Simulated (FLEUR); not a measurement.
## SrMn2P2: which magnetic order is lowest

Wanted: the moments of SrMn2P2 and the energy of each order that was tried.

Main program and level: FLEUR MaX-R8.1; LDA (VWN); all-electron FLAPW, Dirac cores, scalar-relativistic bands.

**1. The structure**

Symmetry: P-3m1, No. 164, trigonal system. Conventional cell: a = 3.852 Å, b = 3.852 Å, c = 7.126 Å, α = 90.00°, β = 90.00°, γ = 120.00°. Nearest to Sr lie 6 P at 3.06 Å. Nearest to Mn lie 4 P at 2.27 to 2.32 Å. Nearest to P lie 4 Mn at 2.27 to 2.32 Å and 3 Sr at 3.06 Å. Farther neighbours are not listed.

As a file:

```cif
data_structure
_symmetry_space_group_name_H-M 'P 1'
_symmetry_Int_Tables_number 1
_cell_length_a 3.8517
_cell_length_b 3.8517
_cell_length_c 7.1257
_cell_angle_alpha 90.000
_cell_angle_beta 90.000
_cell_angle_gamma 120.000
_cell_volume 91.55
loop_
_atom_site_label
_atom_site_type_symbol
_atom_site_fract_x
_atom_site_fract_y
_atom_site_fract_z
_atom_site_occupancy
Sr1 Sr 0.00000 0.00000 0.00000 1
Mn2 Mn 0.66667 0.33333 0.38777 1
Mn3 Mn 0.33333 0.66667 0.61223 1
P4 P 0.66667 0.33333 0.70594 1
P5 P 0.33333 0.66667 0.29406 1
```

The settings of this session are cheaper than careful work needs (see the inputs), so it shows what such settings give, not the properties of the crystal.

The cell comes from a database of computed structures and need not be the stable phase.

**2. Order 1, typed as ferro ++**

The parallel start is the test of whether parallel moments hold.

inpgen writes inp.xml from crystal.txt; cutoffs, mixing, functional, smearing and local orbitals are then set in the file. The k list default-1 (kpts.xml, not shown) is a Γ-centred 6×6×6 mesh; where the ranks do not divide the number of points, some are split in two of half the weight.

inp.xml reads:

```
<?xml version="1.0" encoding="UTF-8" standalone="no"?>
<fleurInput fleurInputVersion="0.39">
   <comment>
      SrMn2P2
   </comment>
   <calculationSetup>
      <cutoffs Kmax="4.4" Gmax="13.2" GmaxXC="13.2" numbands="0"/>
      <scfLoop itmax="90" minDistance="0.00002" maxIterBroyd="15" imix="Anderson" alpha="0.05" precondParam="0.5" spinf="2.0" sdNocoIR="T"/>
      <coreElectrons ctail="T" frcor="F" kcrel="0" coretail_lmax="0"/>
      <xcFunctional name="vwn" relativisticCorrections="F"/>
      <magnetism jspins="2"/>
      <soc l_soc="F" theta="0.0" phi="0.0" spav="F"/>
      <expertModes spex="0" secvar="F"/>
      <geometryOptimization l_f="F" forcealpha="1.0" forcemix="BFGS" epsdisp="0.00001" epsforce="0.00001"/>
      <ldaU l_linMix="F" mixParam="0.05" spinf="1.0"/>
   </calculationSetup>
   <cell>
      <bzIntegration valenceElectrons="50.0" mode="hist" fermiSmearingEnergy="0.00183747">
         <kPointListSelection listName="default-1"/>
         <xi:include xmlns:xi="http://www.w3.org/2001/XInclude" href="kpts.xml"> </xi:include>
      </bzIntegration>
      <xi:include xmlns:xi="http://www.w3.org/2001/XInclude" href="sym.xml"> </xi:include>
      <bulkLattice scale="1.0">
         <bravaisMatrix>
            <row-1>    7.2787079598246507     0.0000000000000000     0.0000000000000000</row-1>
            <row-2>   -3.6393539799028765     6.3035459999352748     0.0000000000000000</row-2>
            <row-3>    0.0000000000000000     0.0000000000000000    13.4657102631900738</row-3>
         </bravaisMatrix>
      </bulkLattice>
   </cell>
   <atomSpecies>
      <species name="Strontium (Sr)" element="Sr" atomicNumber="38">
         <mtSphere radius="2.8" gridPoints="925" logIncrement="0.014"/>
         <atomicCutoffs lmax="12" lnonsphr="8"/>
         <electronConfig flipSpins="F">
            <coreConfig>(1s1/2) (2s1/2) (2p1/2) (2p3/2) (3s1/2) (3p1/2) (3p3/2) (3d3/2) (3d5/2)</coreConfig>
            <valenceConfig>(4s1/2) (4p1/2) (4p3/2) (5s1/2)</valenceConfig>
         </electronConfig>
         <energyParameters s="5" p="5" d="4" f="4"/>
         <lo type="SCLO" l="0" n="4" eDeriv="0"/>
         <lo type="SCLO" l="1" n="4" eDeriv="0"/>
      </species>
      <species name="Manganese 3.500" element="Mn" atomicNumber="25">
         <mtSphere radius="2.53" gridPoints="837" logIncrement="0.015"/>
         <atomicCutoffs lmax="12" lnonsphr="8"/>
         <electronConfig flipSpins="F">
            <coreConfig>(1s1/2) (2s1/2) (2p1/2) (2p3/2)</coreConfig>
            <valenceConfig>(3s1/2) (3p1/2) (3p3/2) (4s1/2) (3d3/2) (3d5/2)</valenceConfig>
            <stateOccupation state="(3d3/2)" spinUp="1.25" spinDown="0.75"/>
            <stateOccupation state="(3d5/2)" spinUp="3.0" spinDown="0.0"/>
         </electronConfig>
         <energyParameters s="4" p="4" d="3" f="4"/>
         <lo type="SCLO" l="0" n="3" eDeriv="0"/>
         <lo type="SCLO" l="1" n="3" eDeriv="0"/>
      </species>
      <species name="Phosphorous (P)" element="P" atomicNumber="15">
         <mtSphere radius="1.65" gridPoints="547" logIncrement="0.021"/>
         <atomicCutoffs lmax="12" lnonsphr="8"/>
         <electronConfig flipSpins="F">
            <coreConfig>(1s1/2) (2s1/2) (2p1/2) (2p3/2)</coreConfig>
            <valenceConfig>(3s1/2) (3p1/2) (3p3/2)</valenceConfig>
            <stateOccupation state="(3p1/2)" spinUp="0.500000" spinDown="0.500000"/>
            <stateOccupation state="(3p3/2)" spinUp="1.000000" spinDown="1.000000"/>
         </electronConfig>
         <energyParameters s="3" p="3" d="3" f="4"/>
      </species>
   </atomSpecies>
   <atomGroups>
      <atomGroup species="Strontium (Sr)">
         <relPos label="                   1">.0000000000 .0000000000 .0000000000</relPos>
         <force calculate="T" relaxXYZ="TTT"/>
      </atomGroup>
      <atomGroup species="Manganese 3.500">
         <relPos label="                   2">-1.000/3.000 1.000/3.000 .3877740000</relPos>
         <relPos label="                   3">1.000/3.000 -1.000/3.000 -.3877740000</relPos>
         <force calculate="T" relaxXYZ="TTT"/>
      </atomGroup>
      <atomGroup species="Phosphorous (P)">
         <relPos label="                   4">-1.000/3.000 1.000/3.000 -.2940590000</relPos>
         <relPos label="                   5">1.000/3.000 -1.000/3.000 .2940590000</relPos>
         <force calculate="T" relaxXYZ="TTT"/>
      </atomGroup>
   </atomGroups>
   <output dos="F" band="F" slice="F">
      <bandDOS minEnergy="-.5*Htr" maxEnergy="0.5*Htr" sigma="0.015" storeEVData="T"/>
      <plotting iplot="0" polar="F">
         <plot TwoD="T" vec1="  1.0  0.0  0.0" vec2="  0.0  1.0  0.0" vec3="  0.0  0.0  1.0" zero="  0.0  0.0  0.0" file="plot"/>
      </plotting>
      <moessbauerParams electricFieldGradient="F" isomerShift="F" coreHyperfine="F" valenceHyperfine="F"/>
   </output>
</fleurInput>
```

crystal.txt reads:

```
SrMn2P2
&input film=F cartesian=F /
3.85172637721  0.00000000000  0.00000000000
-1.92586318860  3.33569289109  0.00000000000
0.00000000000  0.00000000000  7.12574700000
1.8897261246
1.0 1.0 1.0

5
38 0.00000000000  0.00000000000  0.00000000000
25 0.66666666667  0.33333333333  0.38777400000 : 3.500
25 0.33333333333  0.66666666667  0.61222600000 : 3.500
15 0.66666666667  0.33333333333  0.70594100000
15 0.33333333333  0.66666666667  0.29405900000

&kpt div1=6 div2=6 div3=6 gamma=T /
```

Started as:

```bash
OMP_NUM_THREADS=1 inpgen -f crystal.txt > inpgen.log  # inp.xml is then edited as shown
OMP_NUM_THREADS=1 mpirun -n 4 fleur_MPI > fleur.log
```

Output:

```text
Welcome to FLEUR        (www.flapw.de)
      MaX-Release 8.1          (www.max-centre.eu)

 ========== k-point set info ==========
 Selected k-point list: default-1
 k-point list type: mesh
 0 x 0 x 0
 Number of k points: 36

 ------------Calculation Setup---------------------------
 Number of MPI-tasks      :            4
 Number of PE/node        :            4
 Number of OMP-threads    :            1
 k-points in parallel     :            4
 pe's per k-point         :            1
 No of k-point loops      :            9
 Eigenvalue solver        :       lapack
 Number of basis functions:          933
 Approximate size of matrices (H+S) per k-point:         0.013 GB
 --------------------------------------------------------
 Iteration:     1   Distance:      13.85187579 me/bohr^3
 Iteration:     2   Distance:      13.32310490 me/bohr^3
 Iteration:     3   Distance:      11.69883164 me/bohr^3
 Iteration:     4   Distance:       9.29272816 me/bohr^3
 Iteration:     5   Distance:       5.64220014 me/bohr^3
 Iteration:     6   Distance:       4.34754058 me/bohr^3
 Iteration:     7   Distance:       3.04115736 me/bohr^3
 Iteration:     8   Distance:       2.94833954 me/bohr^3
 Iteration:     9   Distance:       2.19277209 me/bohr^3
 Iteration:    10   Distance:       1.09536598 me/bohr^3
 Iteration:    11   Distance:       1.01702509 me/bohr^3
 Iteration:    12   Distance:       0.35796573 me/bohr^3
 Iteration:    13   Distance:       0.31726945 me/bohr^3
 Iteration:    14   Distance:       0.14915520 me/bohr^3
 Iteration:    15   Distance:       0.09015978 me/bohr^3
 Iteration:    16   Distance:       0.08805170 me/bohr^3
 Iteration:    17   Distance:       0.07749706 me/bohr^3
 Iteration:    18   Distance:       0.02366753 me/bohr^3
 Iteration:    19   Distance:       0.01651365 me/bohr^3
 Iteration:    20   Distance:       0.01783884 me/bohr^3
 Iteration:    21   Distance:       0.00398100 me/bohr^3
 Iteration:    22   Distance:       0.00109524 me/bohr^3
 Iteration:    23   Distance:       0.00114014 me/bohr^3
 Iteration:    24   Distance:       0.00024859 me/bohr^3
 Iteration:    25   Distance:       0.00004775 me/bohr^3
 Iteration:    26   Distance:       0.00004210 me/bohr^3
 Iteration:    27   Distance:       0.00001867 me/bohr^3

 ********************************************************************
 Run finished successfully
 Stop message:
   all done
 ********************************************************************

--- out.xml (last complete iteration) ---
<iteration numberForCurrentRun="   27" overallNumber="   27">
         [... left out ...]
         <bandgap value="0.0024529022" units="eV"/>
         <sumValenceSingleParticleEnergies value="-27.5191784565" units="Htr"/>
         <FermiEnergy value="0.2941523935" units="Htr"/>
         <valenceDensity>
            <mtCharges spin="1">
               <mtCharge atomType="1" total="4.1784155" s="1.0412772" p="2.9374387" d="0.1866634" f="0.0108862"/>
               <mtCharge atomType="2" total="8.1981477" s="1.2314710" p="3.2757528" d="3.6583086" f="0.0242614"/>
               <mtCharge atomType="3" total="0.8406921" s="0.3572272" p="0.4578538" d="0.0241198" f="0.0013133"/>
            </mtCharges>
            <mtCharges spin="2">
               <mtCharge atomType="1" total="4.1884845" s="1.0436556" p="2.9406818" d="0.1906913" f="0.0112951"/>
               <mtCharge atomType="2" total="6.3242993" s="1.2148408" p="3.2624572" d="1.8144043" f="0.0245866"/>
               <mtCharge atomType="3" total="0.8899397" s="0.3606252" p="0.5097484" d="0.0187337" f="0.0007326"/>
            </mtCharges>
            <spinDependentCharge spin="1" total="26.7993968" interstitial="4.5433018" mtSpheres="22.2560950"/>
            <spinDependentCharge spin="2" total="23.2006032" interstitial="4.5836405" mtSpheres="18.6169626"/>
            <totalCharge value="50.0000000000"/>
         </valenceDensity>
         [... left out ...]
         <allElectronCharges>
            <spinDependentCharge spin="1" total="60.7993968" interstitial="4.5508105" mtSpheres="56.2485863"/>
            <spinDependentCharge spin="2" total="57.2006031" interstitial="4.5911710" mtSpheres="52.6094321"/>
            <totalCharge value="117.9999999726"/>
         </allElectronCharges>
         <magneticMomentsInMTSpheres units="muBohr">
            <globalMagMoment atomType="1" vec="0.00000   0.00000  -0.01007"/>
            <localMagMoment atomType="1" vec="0.00000   0.00000  -0.01007"/>
            <globalMagMoment atomType="2" vec="0.00000   0.00000   1.87385"/>
            <localMagMoment atomType="2" vec="0.00000   0.00000   1.87385"/>
            <globalMagMoment atomType="3" vec="0.00000   0.00000  -0.04924"/>
            <localMagMoment atomType="3" vec="0.00000   0.00000  -0.04924"/>
         </magneticMomentsInMTSpheres>
         <moessbauerParams unitsHFF="kG" unitsIS="e/bohr^3" unitsEFG="Htr/bohr^2">
         </moessbauerParams>
         <totalEnergy value="    -6171.4552818413" units="Htr">
            <sumOfEigenvalues value="    -3584.3030879481">
               <coreElectrons value="-3556.7839094917"/>
               <valenceElectrons value="-27.5191784565"/>
            </sumOfEigenvalues>
            <densityCoulombPotentialIntegral value="-9553.6452155319"/>
            <densityEffectivePotentialIntegral value="-9879.4443391539"/>
            <chargeDenXCDenIntegral value="-246.1074822158"/>
            <FockExchangeEnergyValence value="0.0000000000"/>
            <FockExchangeEnergyCore value="0.0000000000"/>
            <atomTypeDependentContributions atomType="1">
               <electronNucleiInteractionDifferentMTs value="3827.8406411202"/>
               <MadelungTerm value="-16.1328031649"/>
            </atomTypeDependentContributions>
            <atomTypeDependentContributions atomType="2">
               <electronNucleiInteractionDifferentMTs value="2766.1206439316"/>
               <MadelungTerm value="-11.8064946606"/>
            </atomTypeDependentContributions>
            <atomTypeDependentContributions atomType="3">
               <electronNucleiInteractionDifferentMTs value="794.2937352211"/>
               <MadelungTerm value="-27.4721249669"/>
            </atomTypeDependentContributions>
            <tkbTimesEntropy value="0.0010534003"/>
            <freeEnergy value="-6171.4563352417"/>
            <extrapolationTo0K value="-6171.4558085415"/>
         </totalEnergy>
         <densityConvergence units="me/bohr^3">
            <chargeDensity spin="1" distance="0.0000097503"/>
            <chargeDensity spin="2" distance="0.0000155897"/>
            <overallChargeDensity distance="0.0000186657"/>
            <spinDensity distance="0.0000181054"/>
         </densityConvergence>
      </iteration>
```

The job ended after 2.1 min (4 MPI ranks of Intel Xeon 6975P-C (Granite Rapids), shared host; peak memory 0.53 GiB).

Spin moment in the muffin-tin sphere by atom:

```csv
atom,spin moment in the muffin-tin sphere (μB)
Sr1,-0.01
Mn2,1.87
Mn3,1.87
P4,-0.05
P5,-0.05
```

Read from the output:

```
free energy                                                       : -167933.8820 eV
program's band gap on this mesh (in a metal only a level spacing) : 0.002453 eV
magnetization                                                     : 3.599 μB
final state                                                       : ferromagnetic
```

After 27 cycles the largest moment stands at 1.87 μB.

(Part 1 of 3 ends here.)

[Logs and program files are shortened in this print: banners, set-up blocks, solver, clock and traceback lines can be left out without a mark of their own.]

[Logs are printed without paths, hosts, clocks, repeated set-up lines and the standing remarks that a program may print on its own settings, such as how far it seeks lower states.]

[Hosts, paths, dates, database ids (printed as entryN), source tags and the programs' standing remarks are cut or masked in the printed files.]

[Where a cell is said to come from a database of computed structures, the database is the Materials Project.]
